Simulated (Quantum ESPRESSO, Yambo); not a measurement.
# BN (R3m): G0W0 in Yambo against the bands, part 2 of 2

Wanted: the cheapest bands that holds the gap of BN (R3m).

Yambo 5.3.0; LDA and many-body steps on it, plane waves. Known limits of the many-body steps: not at the basis limit; coarse k mesh.

So far. Step 4 (58 bands): Against the run before, the gap moves by +0.058 eV.

## (5) 104 bands

Level of this step: G0W0 on LDA, plane waves, norm-conserving pseudopotentials (Yambo).

Input file gw4.in:

```
HF_and_locXC
gw0
dyson
ppa
em1d
rim_cut
RandQpts= 1000000
RandGvec= 1 RL
EXXRLvcs= 72 Ry
VXCRLvcs= 288 Ry
Chimod= "HARTREE"
% BndsRnXp
 1 | 104 |
%
NGsBlkXp= 15.5 Ry
% LongDrXp
 1 | 1 | 1 |
%
% GbndRnge
 1 | 104 |
%
DysSolver= "n"
ExtendOut
PPAPntXp= 27.21138 eV
% QPkrange
 6 | 6 | 3 | 6 |
 7 | 7 | 3 | 6 |
 1 | 1 | 3 | 6 |
%
```

Started as:

```bash
$ OMP_NUM_THREADS=1 mpirun -n 4 yambo -F gw4.in -J gw4 -C gw4 > gw4.log
```

Log:

```text
 Yambo, version 5.3.0

 [02] CORE Variables Setup
 =========================

  [... cell, symmetries and grids as in the set-up ...]

  [02.05] Energies & Occupations
  ==============================

  [X] === General ===
  [X] Electronic Temperature                        :  0.000000  0.000000 [eV K]
  [X] Bosonic    Temperature                        :  0.000000  0.000000 [eV K]
  [X] Finite Temperature mode                       : no
  [X] El. density                                   :  0.43741E+24 [cm-3]
[...]
Sx RL components                                 :  1271

   QP @ state[ 1 ] K range                          :  1  1
   QP @ state[ 1 ] b range                          :   3   6
   QP @ state[ 2 ] K range                          :   6   7
   QP @ state[ 2 ] b range                          :   3   6
   GF energies kind                                 : Slater exchange(X)+Perdew & Wang(C)
   GF WF`s kind                                     : Slater exchange(X)+Perdew & Wang(C)
   Xs energies kind                                 : Slater exchange(X)+Perdew & Wang(C)
   Xs WF`s kind                                     : Slater exchange(X)+Perdew & Wang(C)

 [11] Game Over & Game summary
```

Numbers from this step:

```
G0W0 gap on the points computed              : 6.483 eV
starting gap on the mesh                     : 4.679 eV
k of the valence top                         : 0, 0.25, -0.25
k of the conduction bottom                   : 0, -0.5, -0.5
least direct G0W0 gap on the computed points : 7.246 eV
```

Against the run before, the gap moves by +0.050 eV.

## (6) 158 bands

gw5.in, as its differences from gw4.in of step 5:

```diff
@@ -12,3 +12,3 @@
 % BndsRnXp
- 1 | 104 |
+ 1 | 158 |
 %
@@ -19,3 +19,3 @@
 % GbndRnge
- 1 | 104 |
+ 1 | 158 |
 %
```

Started as:

```bash
$ OMP_NUM_THREADS=1 mpirun -n 4 yambo -F gw5.in -J gw5 -C gw5 > gw5.log
```

Log:

```text
 Yambo, version 5.3.0

 [02] CORE Variables Setup
 =========================

  [... cell, symmetries and grids as in the set-up ...]

  [02.05] Energies & Occupations
  ==============================

  [X] === General ===
  [X] Electronic Temperature                        :  0.000000  0.000000 [eV K]
  [X] Bosonic    Temperature                        :  0.000000  0.000000 [eV K]
  [X] Finite Temperature mode                       : no
  [X] El. density                                   :  0.43741E+24 [cm-3]
[...]
Sx RL components                                 :  1271

   QP @ state[ 1 ] K range                          :  1  1
   QP @ state[ 1 ] b range                          :   3   6
   QP @ state[ 2 ] K range                          :   6   7
   QP @ state[ 2 ] b range                          :   3   6
   GF energies kind                                 : Slater exchange(X)+Perdew & Wang(C)
   GF WF`s kind                                     : Slater exchange(X)+Perdew & Wang(C)
   Xs energies kind                                 : Slater exchange(X)+Perdew & Wang(C)
   Xs WF`s kind                                     : Slater exchange(X)+Perdew & Wang(C)

 [11] Game Over & Game summary
```

This step gave:

- G0W0 gap on the points computed: 6.507 eV
- starting gap on the mesh: 4.679 eV
- k of the valence top: 0, 0.25, -0.25
- k of the conduction bottom: 0, -0.5, -0.5
- least direct G0W0 gap on the computed points: 7.265 eV

Against the run before, the gap moves by +0.024 eV.

## (7) 219 bands

gw6.in, as its differences from gw5.in of step 6:

```diff
@@ -12,3 +12,3 @@
 % BndsRnXp
- 1 | 158 |
+ 1 | 219 |
 %
@@ -19,3 +19,3 @@
 % GbndRnge
- 1 | 158 |
+ 1 | 219 |
 %
```

Started as:

```bash
$ OMP_NUM_THREADS=1 mpirun -n 4 yambo -F gw6.in -J gw6 -C gw6 > gw6.log
```

Log:

```text
 Yambo, version 5.3.0

 [02] CORE Variables Setup
 =========================

  [... cell, symmetries and grids as in the set-up ...]

  [02.05] Energies & Occupations
  ==============================

  [X] === General ===
  [X] Electronic Temperature                        :  0.000000  0.000000 [eV K]
  [X] Bosonic    Temperature                        :  0.000000  0.000000 [eV K]
  [X] Finite Temperature mode                       : no
  [X] El. density                                   :  0.43741E+24 [cm-3]
[...]
Sx RL components                                 :  1271

   QP @ state[ 1 ] K range                          :  1  1
   QP @ state[ 1 ] b range                          :   3   6
   QP @ state[ 2 ] K range                          :   6   7
   QP @ state[ 2 ] b range                          :   3   6
   GF energies kind                                 : Slater exchange(X)+Perdew & Wang(C)
   GF WF`s kind                                     : Slater exchange(X)+Perdew & Wang(C)
   Xs energies kind                                 : Slater exchange(X)+Perdew & Wang(C)
   Xs WF`s kind                                     : Slater exchange(X)+Perdew & Wang(C)

 [11] Game Over & Game summary
```

Numbers from this step:

```
G0W0 gap on the points computed              : 6.517 eV
starting gap on the mesh                     : 4.679 eV
k of the valence top                         : 0, 0.25, -0.25
k of the conduction bottom                   : 0, -0.5, -0.5
least direct G0W0 gap on the computed points : 7.273 eV
```

Against the run before, the gap moves by +0.010 eV.

## (8) The runs together

```
      run   mesh  bands  screening cutoff (eV)  DFT gap (eV)  gap on the mesh (eV)  direct (eV)
 16 bands  4×4×4     16                  210.9         4.679                 6.387        7.202
 30 bands  4×4×4     30                  210.9         4.679                 6.375        7.172
 58 bands  4×4×4     58                  210.9         4.679                 6.433        7.209
104 bands  4×4×4    104                  210.9         4.679                 6.483        7.246
158 bands  4×4×4    158                  210.9         4.679                 6.507        7.265
219 bands  4×4×4    219                  210.9         4.679                 6.517        7.273
```

## (9) Outcome

| Property | Result |
| --- | --- |
| 16 bands | 6.387 eV |
| 30 bands | 6.375 eV |
| 58 bands | 6.433 eV |
| 104 bands | 6.483 eV |
| 158 bands | 6.507 eV |
| 219 bands | 6.517 eV |
| known limits | not at the basis limit; coarse k mesh |

**Reading.** The setting moved: bands. From 16 bands to 219 bands the gap moves by +0.13 eV. The last step still moves it by +0.010 eV. Bands and screening cutoff are coupled, so a series along one setting does not show full convergence. Bands and cutoff are finite, so the gap is not at the basis limit. The miss can reach some tenths of an eV and take either sign; the mesh is an error of its own. In the G0W0 runs levels were corrected at 3 k points alone, so a gap called «on the mesh» is the least over those, and an edge elsewhere would be missed. A denser mesh or path gives a starting gap of 4.08 eV: the GW mesh misses a band edge, so its gaps are not the fundamental one. The 4×4×4 mesh is coarse for this cell, which bears on the long-range parts of exchange and screening.

[Paths, hosts, dates, memory and timing lines, banners, echoed tables and standing remarks are left out of the program output.]

[Logs are printed without paths, hosts, clocks, repeated set-up lines and the standing remarks that a program may print on its own settings, such as how far it seeks lower states.]

[Runs of the session that timed out or met a known fault of the program may be left out.]

[Hosts, paths, dates, database ids (printed as entryN), source tags and the programs' standing remarks are cut or masked in the printed files.]

[This study's Quantum ESPRESSO runs used version 7.5.]
